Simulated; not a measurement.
**Ir: intrinsic spin Hall effect**

How well does Ir turn a charge current into a spin current?

Program: an electronic-structure code. Level of theory: PBE with U = 8 eV on Ir, plane waves, spinors with spin–orbit coupling; Wannier interpolation. Results are calculated unless marked as measured.

The database entry behind the starting cell differs from later determinations by our own check (0.1 to 0.3 % short, probably kX units), so it need not match the best structure at ambient conditions.

## (1) The starting structure

It takes space group Fm-3m (No. 225, cubic). Conventional cell: a = 3.831 Å, b = 3.831 Å, c = 3.831 Å, α = 90.00°, β = 90.00°, γ = 90.00°. Nearest to Ir lie 12 Ir at 2.71 Å.

The cell is taken from the Crystallography Open Database. 

## (2) Self-consistent run

A spin Hall current needs spin–orbit coupling here, so the states are spinors from the start. The run fixes the density and the energy scale for the windows of the Wannier step. A path through the zone is solved too, as a test for the model.

The input, input.yaml:

```yaml
crystal:
  lattice:
    - [0.0, 1.9156, 1.9156]
    - [1.9156, 0.0, 1.9156]
    - [1.9156, 1.9156, 0.0]
  atoms:
    - { symbol: Ir, position: [0.0, 0.0, 0.0] }
kpoints:
  mp_grid: { grid: [9, 9, 9], shift: [0.5, 0.5, 0.5] }
  band_path:
    path:
      - [0.0, 0.0, 0.0]
      - [0.5, 0.0, 0.5]
      - [0.625, 0.25, 0.625]
      - [0.375, 0.375, 0.75]
      - [0.0, 0.0, 0.0]
      - [0.5, 0.5, 0.5]
    npoints: 15
scf:
  occupations: { method: fermi_dirac, width: 0.05 }
  n_extra_bands: 11
  max_iter: 120
hamiltonian:
  xc: pbe
  hubbard: { sites: [{ species: Ir, l: d, u_eff: 8.0 }], double_counting: fll }
magnetization:
  noncollinear: true
  spin_orbit: true
output:
  write_bands: true
  eigenvalues: true
checkpoint:
  write: ck
```

The run is started by

```bash
$ dft run input.yaml --threads 2 --pin off --max-ram 5120MiB --backend cpu --events-out ev --progress --plain --runs-dir out
```

Numbers of over 12 decimals in the logs are rounded to 6 here.

Output:

```text
Warning: crystal.symmetry: narrowed to the stabiliser of the k-point mesh — unitary ops 48 → 12, anti-unitary 48 → 12; excluded 72 operations that carry a point of the 9×9×9 mesh (shift [0.5, 0.5, 0.5]) off the mesh (the run samples exactly the mesh kpoints.mp_grid names, as under crystal.symmetry.detect: false, and its converged state has the mesh's symmetry, not the crystal's; ε∞, the Born charges and the force con [...]
Ir: projections on atomic orbitals take those of the free atom [Kr 4d10 4f14] 5s2 5p6 5d7 6s2, of charge +0.00 (hamiltonian.pseudopotentials.projection_atoms); the dataset's partial waves leave at most 4.2e-6 of an orbital's norm unspanned inside its sphere
scf.n_extra_bands = 11 over 17 filled bands (N_el = 17.0): the run solves 28 bands
Engine: dft, aarch64-unknown-linux-gnu
Pseudopotentials: kind: paw_fr
Pseudopotential: Ir, paw_fr, valence charge 17, recommended cutoff 420 eV (normal), Ir.paw#standard-fr
Functional definition: PBE
  parameter kappa = 0.804
  parameter beta = 0.066725
  exchange = pbe_x(kappa = kappa, mu = beta*pi^2/3)
  correlation = pbe_c(beta = beta)
non-collinear run that drives no moment, with spin-orbit: no starting moment large enough to seed its density (crystal.atoms[].spin), no starting occupations that ask for one, no magnetisation constraint and no magnetic field, so the semilocal B_xc is pinned to zero
Crystal: 1 atoms, lattice volume = 14.059 Å³
Basis set: ecut = 420 eV, 283 PW (Γ)
Bands: 28, of which v1, the nominal top of the filled ones, is band 17 counted from 1 (16 counted from 0)
Symmetry: 12 space group operations + 12 with time reversal
k-points: 85 of 729
Projection manifold: j_resolved (fully-relativistic pseudo-atomic orbitals)
Non-local potential: Ir, projectors of the file, l = 0: 3, l = 1: 4, l = 2: 4, l = 3: 2
PAW form: soft (Blöchl's): semilocal exchange-correlation on the pseudo side does not see the compensation charge
PAW one-centre angular grid: Ir, 590 points (default); XC on 64 Gauss nodes
Initial density: superposition of atomic densities (chi_scale 0.1, normalization cell)
Initial wavefunctions: pseudopotential atomic-orbital guess
Functional: x = pbe(κ = 0.804, μ = 0.219515), c = pbe(β = 0.066725)
iter 1 solved again at ethr=3.58e-4 eV; its pass at ethr=3.10e-3 eV (dr2=6.09e-2 eV) is discarded
SCF iter   1: F=—  HF=-11960.217593 eV  |F-HF|=—  |Δ(HF+E_count)|=         —  Δρ=3.19e-2  dr2=6.12e-2  dr2_m=0.00e0 (ungated)  ethr=3.58e-4  |M|=0.00e0 ∫|m|=0.00e0 μB  |m|>n=0.0e0 m-floor=0.0e0 τ_xc=0.0e0  β_m=0.30  ⟨swp⟩=2.3  Hψ=14278  notcnv=0
preconditioner: auto → none  [metal: Δε(μ)=0.012 eV  Ē_g=17.299 eV  σ=0.050 eV  W_gap=0.06  n_scr=0 (ndim 8)  ℏωp=29.7 eV  f_vac=0.000  D(μ)=1.07/eV (n_scr^D=14)]
SCF iter   2: F=—  HF=-11960.460704 eV  |F-HF|=—  |Δ(HF+E_count)|=   2.43e-1  Δρ=2.37e-2  dr2=1.50e-2  dr2_m=0.00e0 (ungated)  ethr=3.58e-4  |M|=0.00e0 ∫|m|=0.00e0 μB  |m|>n=0.0e0 m-floor=0.0e0 τ_xc=0.0e0  β_m=0.65  ⟨swp⟩=2.4  Hψ=3576  notcnv=0
SCF iter   3: F=—  HF=-11960.832812 eV  |F-HF|=—  |Δ(HF+E_count)|=   3.72e-1  Δρ=1.35e-2  dr2=1.28e-2  dr2_m=0.00e0 (ungated)  ethr=8.82e-5  |M|=0.00e0 ∫|m|=0.00e0 μB  |m|>n=0.0e0 m-floor=0.0e0 τ_xc=0.0e0  β_m=0.65  ⟨swp⟩=2.1  Hψ=4300  notcnv=0  defer=158
SCF iter   4: F=—  HF=-11960.848988 eV  |F-HF|=—  |Δ(HF+E_count)|=   1.62e-2  Δρ=4.97e-3  dr2=7.32e-4  dr2_m=0.00e0 (ungated)  ethr=7.52e-5  |M|=0.00e0 ∫|m|=0.00e0 μB  |m|>n=0.0e0 m-floor=0.0e0 τ_xc=0.0e0  β_m=0.83  ⟨swp⟩=2.9  Hψ=4412  notcnv=0  defer=360
SCF iter   5: F=—  HF=-11960.859374 eV  |F-HF|=—  |Δ(HF+E_count)|=   1.04e-2  Δρ=2.13e-3  dr2=1.37e-4  dr2_m=0.00e0 (ungated)  ethr=4.30e-6  |M|=0.00e0 ∫|m|=0.00e0 μB  |m|>n=0.0e0 m-floor=0.0e0 τ_xc=0.0e0  β_m=0.91  ⟨swp⟩=2.0  Hψ=2810  notcnv=0  defer=360
SCF iter   6: F=—  HF=-11960.872558 eV  |F-HF|=—  |Δ(HF+E_count)|=   1.32e-2  Δρ=2.36e-3  dr2=2.34e-4  dr2_m=0.00e0 (ungated)  ethr=8.05e-7  |M|=0.00e0 ∫|m|=0.00e0 μB  |m|>n=0.0e0 m-floor=0.0e0 τ_xc=0.0e0  β_m=0.96  ⟨swp⟩=2.0  Hψ=3704  notcnv=0  defer=360
SCF iter   7: F=—  HF=-11960.877963 eV  |F-HF|=—  |Δ(HF+E_count)|=   5.40e-3  Δρ=8.24e-4  dr2=8.16e-5  dr2_m=0.00e0 (ungated)  ethr=8.05e-7  |M|=0.00e0 ∫|m|=0.00e0 μB  |m|>n=0.0e0 m-floor=0.0e0 τ_xc=0.0e0  β_m=0.24  ⟨swp⟩=2.1  Hψ=3896  notcnv=0  defer=360
SCF iter   8: F=—  HF=-11960.881125 eV  |F-HF|=—  |Δ(HF+E_count)|=   3.16e-3  Δρ=6.44e-4  dr2=2.21e-5  dr2_m=0.00e0 (ungated)  ethr=4.80e-7  |M|=0.00e0 ∫|m|=0.00e0 μB  |m|>n=0.0e0 m-floor=0.0e0 τ_xc=0.0e0  β_m=0.71  ⟨swp⟩=2.0  Hψ=3152  notcnv=0  defer=360
SCF iter   9: F=—  HF=-11960.888344 eV  |F-HF|=—  |Δ(HF+E_count)|=   7.22e-3  Δρ=3.29e-3  dr2=6.59e-4  dr2_m=0.00e0 (ungated)  ethr=1.30e-7  |M|=0.00e0 ∫|m|=0.00e0 μB  |m|>n=0.0e0 m-floor=0.0e0 τ_xc=0.0e0  β_m=0.72  ⟨swp⟩=2.8  Hψ=3848  notcnv=0  defer=360  recentre
[...]
SCF iter  12: F=—  HF=-11960.890083 eV  |F-HF|=—  |Δ(HF+E_count)|=   4.40e-3  Δρ=2.54e-3  dr2=4.23e-4  dr2_m=0.00e0 (ungated)  ethr=1.30e-7  |M|=0.00e0 ∫|m|=0.00e0 μB  |m|>n=0.0e0 m-floor=0.0e0 τ_xc=0.0e0  β_m=0.18  ⟨swp⟩=2.7  Hψ=4308  notcnv=0  defer=360
SCF iter  13: F=—  HF=-11960.895498 eV  |F-HF|=—  |Δ(HF+E_count)|=   5.41e-3  Δρ=1.01e-3  dr2=6.33e-5  dr2_m=0.00e0 (ungated)  ethr=1.30e-7  |M|=0.00e0 ∫|m|=0.00e0 μB  |m|>n=0.0e0 m-floor=0.0e0 τ_xc=0.0e0  β_m=0.99  ⟨swp⟩=2.7  Hψ=4002  notcnv=0  defer=360
SCF iter  14: F=—  HF=-11960.898368 eV  |F-HF|=—  |Δ(HF+E_count)|=   2.87e-3  Δρ=6.74e-4  dr2=4.63e-5  dr2_m=0.00e0 (ungated)  ethr=1.30e-7  |M|=0.00e0 ∫|m|=0.00e0 μB  |m|>n=0.0e0 m-floor=0.0e0 τ_xc=0.0e0  β_m=0.99  ⟨swp⟩=2.1  Hψ=3862  notcnv=0  defer=360
SCF iter  15: F=—  HF=-11960.896797 eV  |F-HF|=—  |Δ(HF+E_count)|=   1.57e-3  Δρ=1.58e-3  dr2=1.31e-4  dr2_m=0.00e0 (ungated)  ethr=1.30e-7  |M|=0.00e0 ∫|m|=0.00e0 μB  |m|>n=0.0e0 m-floor=0.0e0 τ_xc=0.0e0  β_m=0.92  ⟨swp⟩=3.2  Hψ=4486  notcnv=0  defer=360  recentre
SCF iter  16: F=—  HF=-11960.898081 eV  |F-HF|=—  |Δ(HF+E_count)|=   1.28e-3  Δρ=6.37e-4  dr2=2.53e-5  dr2_m=0.00e0 (ungated)  ethr=1.30e-7  |M|=0.00e0 ∫|m|=0.00e0 μB  |m|>n=0.0e0 m-floor=0.0e0 τ_xc=0.0e0  β_m=0.68  ⟨swp⟩=3.0  Hψ=4324  notcnv=0  defer=360
SCF iter  17: F=—  HF=-11960.898744 eV  |F-HF|=—  |Δ(HF+E_count)|=   6.63e-4  Δρ=5.51e-4  dr2=1.88e-5  dr2_m=0.00e0 (ungated)  ethr=1.30e-7  |M|=0.00e0 ∫|m|=0.00e0 μB  |m|>n=0.0e0 m-floor=0.0e0 τ_xc=0.0e0  β_m=0.72  ⟨swp⟩=2.2  Hψ=3824  notcnv=0  defer=360
SCF iter  18: F=—  HF=-11960.898908 eV  |F-HF|=—  |Δ(HF+E_count)|=   1.63e-4  Δρ=1.92e-4  dr2=2.86e-6  dr2_m=0.00e0 (ungated)  ethr=1.11e-7  |M|=0.00e0 ∫|m|=0.00e0 μB  |m|>n=0.0e0 m-floor=0.0e0 τ_xc=0.0e0  β_m=0.86  ⟨swp⟩=2.0  Hψ=3440  notcnv=0  defer=360
SCF iter  19: F=—  HF=-11960.898943 eV  |F-HF|=—  |Δ(HF+E_count)|=   3.52e-5  Δρ=1.10e-4  dr2=5.25e-7  dr2_m=0.00e0 (ungated)  ethr=1.68e-8  |M|=0.00e0 ∫|m|=0.00e0 μB  |m|>n=0.0e0 m-floor=0.0e0 τ_xc=0.0e0  β_m=0.93  ⟨swp⟩=2.0  Hψ=3434  notcnv=0  defer=360
SCF iter  20: F=—  HF=-11960.898971 eV  |F-HF|=—  |Δ(HF+E_count)|=   2.82e-5  Δρ=3.43e-5  dr2=1.20e-7  dr2_m=0.00e0 (ungated)  ethr=3.09e-9  |M|=0.00e0 ∫|m|=0.00e0 μB  |m|>n=0.0e0 m-floor=0.0e0 τ_xc=0.0e0  β_m=0.90  ⟨swp⟩=2.3  Hψ=3502  notcnv=0  defer=360
SCF iter  21: F=-11960.898972 eV  HF=-11960.898972 eV  |F-HF|=5.57e-8  |Δ(HF+E_count)|=   5.54e-7  Δρ=1.43e-5  dr2=1.20e-8  dr2_m=0.00e0 (ungated)  ethr=5.88e-10  |M|=0.00e0 ∫|m|=0.00e0 μB  |m|>n=0.0e0 m-floor=0.0e0 τ_xc=0.0e0  ⟨swp⟩=5.8  Hψ=8250  notcnv=0
SCF 1 converged in 21 iterations: F = -11960.898972 eV  dr2 = 1.20e-8
  greatest PAW one-centre occupation: 1.000 electrons in one spin orbital (limit 2), on the Ir atom at site 0 (counted from 0), in its partial waves of l = 0
NSCF: frozen V_eff on 76 k-points
SCF converged after 21 iterations
Magnetization: |M| = 0.0000 μB,  M = (+0.0000, +0.0000, +0.0000) μB
Absolute magnetization: 0.0000 μB (∫|m|)
  site 0: m = (+0.0000, +0.0000, +0.0000) μB, |m| = 0.0000 μB  (R = 1.12 Å)
Free energy (F): -11960.898972 eV
Harris-Foulkes:  -11960.898972 eV  (|F-HF|=5.57e-8)
Internal energy: -11960.894199 eV  (E = F + TS)
E sigma→0 (E₀):  -11960.896585 eV
Entropy (-TS):   -0.004772 eV (-4.772 meV/atom)
Fermi energy:    24.848160 eV
--- Per-component energies (eV) ---
  E_band       = -96.008428
  E_kinetic    = 629.230348
  E_local      = -1068.010880  (includes V_loc(G=0)·N_el)
  E_nonlocal   = 67.277418
  E_hartree    = 415.005108
  E_xc         = -268.575855
  E_vxc        = -300.974050  (∫ρ·V_xc dr)
  E_hubbard    = 4.830076  (on-site DFT+U / exact-exchange correction)
  E_vhub       = -22.240615  (the Hubbard potential's part of the band-sum identity)
  E_paw        = -9250.583099  (= ΣΔE_a)
  E_vpaw       = -231.300752  (= ΣTr[D̂ρ^β])
  E_aug_tail   = 0.000060  (compensation charges beyond the density's cutoff)
  E_ewald      = -2490.067375
  E_smearing   = -0.004772  (= −TS)
  E_closure    = 0.000000  (closes the sum)
  Σ components = -11960.898972   (vs F -11960.898972, Δ=0.00e0)
--- Hubbard shell moments (per corrected site; Tr N, ν in electrons; μ in μ_B) ---
  shell 0: Tr N=7.9752  μ_S=(-0.0000, -0.0000, -0.0000)  μ_L=(-0.0000, +0.0000, -0.0000)  μ=(-0.0000, -0.0000, -0.0000)  ν=0.4181 along (+0.577, +0.577, +0.577)
--- Band table (eV; the first three rows and the last of 85) ---
  k-point 0: bands = [... 13 lower, 19.2853, 21.9480, 21.9480, 21.9960, 21.9960, 23.7163, 23.7163, 39.7600, ... 7 higher]
  k-point 1: bands = [... 13 lower, 19.4454, 21.5638, 21.5638, 22.0908, 22.0908, 23.8972, 23.8972, 40.9440, ... 7 higher]
  k-point 2: bands = [... 13 lower, 19.6002, 20.9773, 20.9773, 22.6662, 22.6662, 24.6763, 24.6763, 39.9081, ... 7 higher]
  k-point 84: bands = [... 13 lower, 20.0505, 24.7876, 24.7876, 25.1716, 25.1716, 26.1790, 26.1790, 33.6446, ... 7 higher]
Occupation matrices written to <dir>
```

The job ended after 9 s (2 threads of Arm Neoverse V2, shared host; peak memory 0.38 GiB).

This step gave:

```yaml
fermi_energy: 24.85 eV
```

The electronic bands at the labelled points (eV, zero at the Fermi level; # counts the bands kept):

| point | #3 | #4 | #5 | #6 | #7 | #8 | #9 | #10 |
| --- | --- | --- | --- | --- | --- | --- | --- | --- |
| Γ | -5.59 | -5.59 | -2.84 | -2.84 | -2.83 | -2.83 | -1.15 | -1.15 |
| 0.47 of the way | -4.60 | -4.60 | -3.12 | -3.12 | -2.10 | -2.10 | 0.00 | 0.00 |
| X | -0.89 | -0.89 | 0.11 | 0.11 | 2.63 | 2.63 | 3.54 | 3.54 |
| 0.47 of the way | -1.49 | -1.49 | -1.18 | -1.18 | 2.21 | 2.21 | 5.48 | 5.48 |
| U | -3.33 | -3.33 | -2.67 | -2.67 | 1.45 | 1.45 | 7.56 | 7.56 |
| 0.47 of the way | -4.70 | -4.70 | -3.29 | -3.29 | 1.54 | 1.54 | 8.08 | 8.08 |
| K | -3.33 | -3.33 | -2.67 | -2.67 | 1.45 | 1.45 | 7.56 | 7.56 |
| 0.47 of the way | -5.71 | -5.71 | -4.31 | -4.31 | -1.56 | -1.56 | 1.70 | 1.70 |
| Γ | -5.59 | -5.59 | -2.84 | -2.84 | -2.83 | -2.83 | -1.15 | -1.15 |
| 0.47 of the way | -5.24 | -5.24 | -3.78 | -3.78 | -2.31 | -2.31 | -0.36 | -0.36 |
| L | -4.80 | -4.80 | -0.06 | -0.06 | 0.32 | 0.32 | 1.33 | 1.33 |

The run, held to time reversal, converged; its Fermi energy lies at 24.85 eV on this program's zero.

## (3) The Wannier set

Hall sums need up to millions of k-points, far too many to solve directly. Wannier functions carry the Hamiltonian from a coarse mesh to any point. States in the frozen window are kept exactly on the mesh, and the wide outer window gives the s and p orbitals states to project on.

Trial orbitals: Ir 6s, Ir 6p and Ir 5d (18 spinor functions). The windows are counted from the Fermi energy of the run before: outer to 40.0 eV above it, frozen to 3.0 eV.

input.yaml, the sections that differ from step 2:

```yaml
kpoints:
  mp_grid: { grid: [9, 9, 9], shift: [0.5, 0.5, 0.5] }
checkpoint:
  read: ck
output:
  wannier:
    kmesh: [6, 6, 6]
    projections:
      - { species: Ir, l: s, shell: 6 }
      - { species: Ir, l: p, shell: 6 }
      - { species: Ir, l: d, shell: 5 }
    seedname: w
    disentanglement: { window: [14.74, 64.89], frozen_window: [14.74, 27.85] }
# crystal, scf, hamiltonian, magnetization: as in step 2
```

Output:

```text
Error: inconsistent input (output.wannier, hamiltonian.pseudopotentials): output.wannier: this run holds 24 of the 96 operations that detection took (kpoints.mp_grid). On PAW files bands that the crystal's symmetry makes degenerate can then part by more than the end of the set can be checked for, and the set is refused — give kpoints.mp_grid no shift and equal divisions along equivalent axes; or set crystal.symmetry: { detect: false, analysis: as_solved } (a key that needs symmetry detection or time reversal refuses this as the deck is read), under which the count is checked by the level width alone
```

Wall time 0.16 s (2 threads); peak memory 0.092 GiB.

The run ended with an error.

The program's message: “Error: inconsistent input (output.wannier, hamiltonian.pseudopotentials): output.wannier: this run holds 24 of the 96 operations that detection took (kpoints.mp_grid). On PAW files bands that the crys …”

The step ended without the program's own results. The step is repeated with the windows moved.

## (4) Wannier functions

The Wannier step is made anew for this run.

Trial orbitals: Ir 6s, Ir 6p and Ir 5d (18 spinor functions). The windows are counted from the Fermi energy of the run before: outer to 41.4 eV above it, frozen to 2.6 eV.

Changes to input.yaml since step 3:

```diff
@@ -29,2 +29,2 @@
     seedname: w
-    disentanglement: { window: [14.74, 64.89], frozen_window: [14.74, 27.85] }
+    disentanglement: { window: [14.74, 66.26], frozen_window: [14.74, 27.45] }
```

Output:

```text
Error: inconsistent input (output.wannier, hamiltonian.pseudopotentials): output.wannier: this run holds 24 of the 96 operations that detection took (kpoints.mp_grid). On PAW files bands that the crystal's symmetry makes degenerate can then part by more than the end of the set can be checked for, and the set is refused — give kpoints.mp_grid no shift and equal divisions along equivalent axes; or set crystal.symmetry: { detect: false, analysis: as_solved } (a key that needs symmetry detection or time reversal refuses this as the deck is read), under which the count is checked by the level width alone
```

Wall time 0.18 s (2 threads); peak memory 0.092 GiB.

The run ended with an error.

The program's message: “Error: inconsistent input (output.wannier, hamiltonian.pseudopotentials): output.wannier: this run holds 24 of the 96 operations that detection took (kpoints.mp_grid). On PAW files bands that the crys …”

The step ended without the program's own results.

## (5) Summary of results

| Item | Value |
| --- | --- |
| Hall conductivities | none obtained |

No Hall value is taken from this chain: it ended before the sums over the zone.

[Logs and program files are shortened in this print: banners, set-up blocks, solver, clock and traceback lines can be left out without a mark of their own.]

[Logs are printed without paths, hosts, clocks, repeated set-up lines and the standing remarks that a program may print on its own settings, such as how far it seeks lower states.]

[Hosts, paths, dates, database ids (printed as entryN), source tags and the programs' standing remarks are cut or masked in the printed files.]

[Where a cell is said to come from a database of computed structures, the database is the Materials Project.]

[Lattice constants of own cells that a recipe calls measured were typed without a cited source.]
